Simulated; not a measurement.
# The vacancy V_Al in AlH3 (R-3c) at charge −1

Wanted: the geometry of V_Al at charge −1 in AlH3 (R-3c), and the states that it brings. We take a cell of 64 host atoms with 1 Al taken out.

Program: an electronic-structure code. Level of theory: plane-wave PAW DFT, PBEsol, r2SCAN and PBE0; relaxation and single points of a defect supercell at fixed charge in a uniform background. Results are calculated unless marked as measured.

Report form: the programs' logs are mostly left out.

In doubt: a hybrid run on one k-point (steps 5, 6), which bears on gaps, levels and energies.

### Step 1. The starting structure

The cell holds 63 atoms: 15 Al and 48 H. Its edges and angles: a = 9.317 Å, b = 9.317 Å, c = 9.317 Å, α = 55.6°, β = 55.6°, γ = 55.6°. It derives from AlH3 (space group R-3c). Nearest the centre at fractional (0.500, 0.500, 0.500): H43 at 1.72 Å, H28 at 1.72 Å, H56 at 1.72 Å, H23 at 1.72 Å, H38 at 1.72 Å, H13 at 1.72 Å, H52 at 3.09 Å, H14 at 3.09 Å. The cell carries charge −1.

Structure file:

```xyz
63
Lattice="4.3455 2.5088 7.8505 -4.3455 2.5088 7.8505 0.0000 -5.0177 7.8505" Properties=species:S:1:pos:R:3 pbc="T T T"
Al    0.0000    0.0000    5.8878
Al    0.0000    0.0000    0.0000
H    -0.7552    1.2008    4.9065
H     1.4175    0.0536    4.9065
H     0.6623    1.2544    6.8691
H    -1.4175   -0.0536    6.8691
H     0.7552   -1.2008    6.8691
H    -0.6623   -1.2544    4.9065
Al    0.0000   -2.5088    9.8131
Al    0.0000   -2.5088    3.9252
H    -0.7552   -1.3080    8.8318
H     1.4175   -2.4552    8.8318
H     0.6623   -1.2544   10.7944
H    -1.4175   -2.5625   10.7944
H     0.7552   -3.7097   10.7944
H    -0.6623   -3.7633    8.8318
Al   -2.1727    1.2544    9.8131
Al   -2.1727    1.2544    3.9252
H    -2.9279    2.4552    8.8318
H    -0.7552    1.3080    8.8318
H    -1.5104    2.5088   10.7944
H    -3.5903    1.2008   10.7944
H    -1.4175    0.0536   10.7944
H    -2.8351    0.0000    8.8318
Al   -2.1727   -1.2544   13.7383
Al   -2.1727   -1.2544    7.8505
H    -2.9279   -0.0536   12.7570
H    -0.7552   -1.2008   12.7570
H    -1.5104    0.0000   14.7196
H    -3.5903   -1.3080   14.7196
H    -1.4175   -2.4552   14.7196
H    -2.8351   -2.5088   12.7570
Al    2.1727    1.2544    9.8131
Al    2.1727    1.2544    3.9252
H     1.4175    2.4552    8.8318
H     3.5903    1.3080    8.8318
H     2.8351    2.5088   10.7944
H     0.7552    1.2008   10.7944
H     2.9279    0.0536   10.7944
H     1.5104    0.0000    8.8318
Al    2.1727   -1.2544   13.7383
Al    2.1727   -1.2544    7.8505
H     1.4175   -0.0536   12.7570
H     3.5903   -1.2008   12.7570
H     2.8351    0.0000   14.7196
H     0.7552   -1.3080   14.7196
H     2.9279   -2.4552   14.7196
H     1.5104   -2.5088   12.7570
Al    0.0000    2.5088   13.7383
Al    0.0000    2.5088    7.8505
H    -0.7552    3.7097   12.7570
H     1.4175    2.5625   12.7570
H     0.6623    3.7633   14.7196
H    -1.4175    2.4552   14.7196
H     0.7552    1.3080   14.7196
H    -0.6623    1.2544   12.7570
Al    0.0000    0.0000   17.6635
H    -0.7552    1.2008   16.6822
H     1.4175    0.0536   16.6822
H     0.6623    1.2544   18.6448
H    -1.4175   -0.0536   18.6448
H     0.7552   -1.2008   18.6448
H    -0.6623   -1.2544   16.6822
```

The host's dielectric constants go in as inputs: (4.97, 4.97, 5.17) for the electrons alone, (11.61, 11.61, 14.44) with the ions, computed on the host (DFPT, PBEsol).

The cell's shortest repeat is 8.7 Å.

### Step 2. Relaxing the atoms, PBEsol

Random displacements of about 0.03 Å break the site symmetry at the start, so that the relaxation can reach a distorted minimum if there is one. Forces are taken at the zone centre alone. The cell holds 1 electron more than the neutral one, with a uniform background that keeps it neutral on the whole.

A first try with fixed occupations did not converge (100 cycles in all, 1.9 s). This run has a Fermi–Dirac width of 0.01 eV.

File qm1.relax_smeared/input.yaml:

```yaml
crystal:
  lattice:
    - [2.17272665, 1.25442433, 3.92522725]
    - [-2.17272665, 1.25442433, 3.92522725]
    - [0.0, -2.50884861, 3.92522727]
  atoms:
    - { symbol: Al, position: [0.5, 0.5, 0.5] }
    - { symbol: Al, position: [0.0, 0.0, 0.0] }
    - { symbol: H, position: [0.402412, 0.75, 0.097588] }
    - { symbol: H, position: [0.75, 0.097588, 0.402412] }
    - { symbol: H, position: [0.902412, 0.597588, 0.25] }
    - { symbol: H, position: [0.25, 0.902412, 0.597588] }
    - { symbol: H, position: [0.597588, 0.25, 0.902412] }
    - { symbol: H, position: [0.097588, 0.402412, 0.75] }
  supercell: [2, 2, 2]
  defects: [{ vacancy: 57 }]
total_charge: -1
basis:
  ecutwfc: 420
  xc_grid: 2
hamiltonian:
  xc: pbesol
kpoints:
  mp_grid: { grid: [1, 1, 1] }
scf:
  occupations: { method: fermi_dirac, width: 0.01 }
  max_iter: 100
output:
  forces: true
  charged_corrections:
    epsilon: [4.97, 4.97, 5.17]
    static_epsilon: [11.61, 11.61, 14.44]
    defect_position: [0.5, 0.5, 0.5]
relax:
  f_tol: 0.02
  max_steps: 60
  random_displacement: { amplitude: 0.03, seed: 1247 }
checkpoint:
  write: "../qm1.relax_smeared.run"
  compress: false
  write_wavefunctions: true
  write_every: 100000
```

On the command line:

```bash
> dft run input.yaml --threads 32 --pin off --max-ram 131891MiB --backend cuda --events-out ev --progress --plain --runs-dir out
```

The job ended after 8.1 s (1 × NVIDIA GB200 with 32 threads of Arm Neoverse V2, shared host; peak memory 1.1 GiB).

Step by step (22 of 30):

```csv
step,energy less that of the first step (eV),largest force component (eV/Å)
1,0.0000,0.9489
2,-0.6324,0.3125
4,-1.0627,0.3154
5,-1.2286,0.3219
7,-1.4938,0.7681
8,-1.8171,1.3366
9,-2.3723,1.3076
11,-3.4726,0.3320
12,-3.7390,0.3058
13,-3.9147,0.8693
15,-4.0790,0.3675
16,-4.1104,0.4998
18,-4.1243,0.0609
19,-4.1202,0.3401
20,-4.1290,0.0431
22,-4.1327,0.6525
23,-4.1432,0.1258
24,-4.1491,0.1678
26,-3.9748,0.6457
27,-4.1079,0.2844
29,-4.1328,0.1925
30,-4.1545,0.0069
```

Relaxation steps 19, 22, 26, 27, 29 were tried and not accepted.

The atoms that moved most (Å, from the sites as typed, ahead of the random displacement, the mean shift of all atoms taken out):

```csv
atom,dx,dy,dz,length
H38,0.048,-2.329,-0.049,2.330
H13,-0.411,0.007,0.513,0.658
Al33,0.286,0.034,-0.174,0.336
H36,0.189,-0.045,-0.157,0.250
Al2,0.128,0.049,-0.180,0.227
Al25,0.170,0.062,-0.113,0.214
H56,-0.170,0.077,0.060,0.196
H54,-0.039,0.164,0.095,0.193
```

The largest force component ends at 0.0069 eV/Å, within the tolerance of 0.02 eV/Å. The energy fell by 4.15 eV, counted from the randomly displaced start.

The atoms nearest to the centre after the run:

```csv
atom,distance (Å)
H13,1.359
H38,1.728
H28,1.750
H23,1.815
H43,1.852
H56,1.882
Al25,2.977
H39,3.023
H27,3.034
H48,3.061
H52,3.076
```

Among the atoms that came to bonding distance: H38–H13 0.80 Å (from 2.46).

### Step 3. Single point on the relaxed structure

This run also reports how far each state near the gap is spread.

File qm1.semi/input.yaml:

```yaml
crystal:
  checkpoint: "../qm1.relax_smeared.run"
  host: checkpoint
total_charge: -1
basis:
  ecutwfc: 420
  xc_grid: 2
hamiltonian:
  xc: pbesol
kpoints:
  mp_grid: { grid: [1, 1, 1] }
scf:
  occupations: { method: fermi_dirac, width: 0.01 }
  max_iter: 100
output:
  forces: true
  charged_corrections:
    epsilon: [4.97, 4.97, 5.17]
    static_epsilon: [11.61, 11.61, 14.44]
    defect_position: [0.5, 0.5, 0.5]
  eigenvalues: true
  eigenstates: { localisation: true }
checkpoint:
  read: "../qm1.relax_smeared.run"
  write: "../qm1.semi.run"
  compress: false
  write_wavefunctions: false
  write_every: 100000
```

The job ended after 1.4 s (1 × NVIDIA GB200 with 32 threads; peak memory 1.1 GiB; 2.9 s of CPU time).

States next to the filling edge at the first k-point, on the run's own zero (eigenstates.tsv). The participation number counts the atoms that a state is spread over, of 63; bands count from 0.

```csv
spin,band,energy (eV),occupation,participation,largest share on,share
both,41,0.804,2.00,25.3,H59,0.07
both,42,0.859,2.00,28.6,H40,0.06
both,43,0.895,2.00,31.7,H21,0.06
both,44,1.259,2.00,8.4,H23,0.30
both,45,1.369,2.00,10.9,H43,0.21
both,46,1.565,2.00,8.8,H56,0.28
both,47,3.639,0.00,45.2,Al2,0.06
both,48,4.775,0.00,48.4,Al42,0.05
both,49,4.859,0.00,35.5,Al33,0.10
both,50,4.933,0.00,47.7,Al34,0.04
both,51,5.009,0.00,45.1,Al49,0.04
```

Under PBEsol at the zone centre alone, the highest filled state is spread over 9 of 63 atoms, and the lowest empty one, 2.07 eV above it, is spread over 45 of 63 atoms.

### Step 4. Single point, r2SCAN

r2SCAN on the same structure is run to see how far the result rests on the functional, though not on the errors that semilocal functionals share.

qm1.scan/input.yaml, as its differences from qm1.semi/input.yaml of step 3:

```diff
@@ -5,6 +5,6 @@
 basis:
-  ecutwfc: 420
+  ecutwfc: 500
   xc_grid: 2
 hamiltonian:
-  xc: pbesol
+  xc: r2scan
 kpoints:
@@ -21,6 +21,4 @@
   eigenvalues: true
-  eigenstates: { localisation: true }
 checkpoint:
-  read: "../qm1.relax_smeared.run"
-  write: "../qm1.semi.run"
+  write: "../qm1.scan.run"
   compress: false
```

It took 1.5 s on 1 × NVIDIA GB200 with 32 threads; peak memory 1.2 GiB.

Under r2SCAN at the zone centre alone the largest force component on this structure is 0.54 eV/Å, so it isn't at rest in these settings. Filled and empty levels lie 2.74 eV apart, against 2.07 eV under PBEsol at the same k-points.

### Step 5. Relaxation, PBE0

A change of functional changes the forces, most of all where a carrier localises, so the structure is relaxed again under PBE0.

File qm1.hrelax/input.yaml:

```yaml
crystal:
  checkpoint: "../qm1.relax_smeared.run"
  host: checkpoint
total_charge: -1
basis:
  ecutwfc: 420
  xc_grid: 2
hamiltonian:
  xc: pbe0
kpoints:
  mp_grid: { grid: [1, 1, 1] }
scf:
  occupations: { method: fermi_dirac, width: 0.01 }
  max_iter: 100
output:
  forces: true
  charged_corrections:
    epsilon: [4.97, 4.97, 5.17]
    static_epsilon: [11.61, 11.61, 14.44]
    defect_position: [0.5, 0.5, 0.5]
relax:
  f_tol: 0.03
  max_steps: 40
  escape_saddle: false
checkpoint:
  read: "../qm1.relax_smeared.run"
  write: "../qm1.hrelax.run"
  compress: false
  write_wavefunctions: true
  write_every: 100000
```

The job ended after 4.5 s (1 × NVIDIA GB200 with 32 threads; peak memory 1.3 GiB; 17 s of CPU time).

Relaxation path:

```csv
step,energy less that of the first step (eV),largest force component (eV/Å)
1,0.0000,0.5189
2,-0.1547,0.1581
3,-0.1610,0.0873
4,-0.1687,0.0251
```

The atoms that moved most (Å):

```csv
atom,dx,dy,dz,length
H13,0.040,0.077,-0.083,0.120
H38,0.029,0.051,-0.055,0.080
H54,0.029,-0.055,-0.002,0.062
H36,-0.040,0.039,0.012,0.057
H46,0.016,-0.053,-0.007,0.056
H28,-0.019,0.029,0.043,0.055
H45,-0.055,0.002,-0.003,0.055
H27,-0.029,-0.046,0.002,0.055
```

The largest force component ends at 0.0251 eV/Å, within the tolerance of 0.03 eV/Å. The energy fell by 0.17 eV.

The atoms nearest to the centre after the run:

```csv
atom,distance (Å)
H13,1.329
H38,1.742
H28,1.760
H23,1.801
H43,1.838
H56,1.851
Al25,2.990
H39,3.036
H27,3.061
H48,3.081
Al49,3.083
H52,3.092
```

### Step 6. Levels and charges at this geometry

File qm1.hyb/input.yaml:

```yaml
crystal:
  checkpoint: "../qm1.hrelax.run"
  host: checkpoint
total_charge: -1
basis:
  ecutwfc: 420
  xc_grid: 2
hamiltonian:
  xc: pbe0
kpoints:
  mp_grid: { grid: [1, 1, 1] }
scf:
  occupations: { method: fermi_dirac, width: 0.01 }
  max_iter: 100
output:
  forces: true
  charged_corrections:
    epsilon: [4.97, 4.97, 5.17]
    static_epsilon: [11.61, 11.61, 14.44]
    defect_position: [0.5, 0.5, 0.5]
  eigenvalues: true
  eigenstates: { localisation: true }
checkpoint:
  read: "../qm1.hrelax.run"
  write: "../qm1.hyb.run"
  compress: false
  write_wavefunctions: false
  write_every: 100000
```

Wall time 2.1 s (1 × NVIDIA GB200 with 32 threads); peak memory 1.3 GiB; 6.4 s of CPU time.

Under PBE0 at the zone centre alone, the highest filled state is spread over 9 of 63 atoms, and the lowest empty one, 4.07 eV above it, is spread over 46 of 63 atoms.

### Step 7. Results

| Item | Value |
| --- | --- |
| charge | −1 |
| total moment | none, the run has no spin polarisation |
| energy gained in the first finished relaxation of this state as set up | 4.15 eV, from the randomly displaced start |
| largest displacement from the ideal sites (PBE0) | 2.31 Å, counted against the far atoms |
| atoms nearest to the centre (PBE0) | H 1.33, H 1.74, H 1.76, H 1.80, H 1.84, H 1.85 Å |
| highest filled state at the first k-point (PBEsol, zone centre alone) | spread over 9 of 63 atoms |
| lowest empty state at the first k-point (PBEsol, zone centre alone) | 2.07 eV above it, spread over 45 of 63 atoms |
| highest filled state at the first k-point (PBE0, zone centre alone) | spread over 9 of 63 atoms |
| lowest empty state at the first k-point (PBE0, zone centre alone) | 4.07 eV above it, spread over 46 of 63 atoms |

In words: At charge −1 the cell relaxes by 4.15 eV from its start (a figure that depends in part on that start) in its first finished relaxation; after the last one (PBE0) atoms stand up to 2.31 Å from the ideal sites; at the first k-point (PBEsol, zone centre alone) the highest filled state is spread over 9 of 63 atoms and the lowest empty one lies 2.07 eV above it. The energy fell by 4.154 eV from the randomly displaced start; against the sites as typed, H38 ends farthest off, by 2.33 Å, once the mean shift is taken out. Under r2SCAN at the zone centre alone the largest force component on this structure is 0.54 eV/Å, so it isn't at rest in these settings. Under PBE0, from the first step to the last the energy fell by 0.169 eV, and the largest move was 0.12 Å (H13). Fixed occupations did not converge here, and a width of 0.01 eV did. Keep in mind (PBE0 results): sampling at the zone centre alone can move energies of charged and open-shell states by tenths of an eV or more in cells of this size; the images are only 8.7 Å apart.

[Logs are printed without paths, hosts, clocks, repeated set-up lines and the standing remarks that a program may print on its own settings, such as how far it seeks lower states.]

[Hosts, paths, dates, database ids (printed as entryN), source tags and the programs' standing remarks are cut or masked in the printed files.]

[A defect's name tells the site on which it was built; relaxed atoms can leave that site.]

[For some hosts the program warned that the k-mesh of the response run may be too coarse for force constants and the static dielectric constant; such warnings are not shown here.]
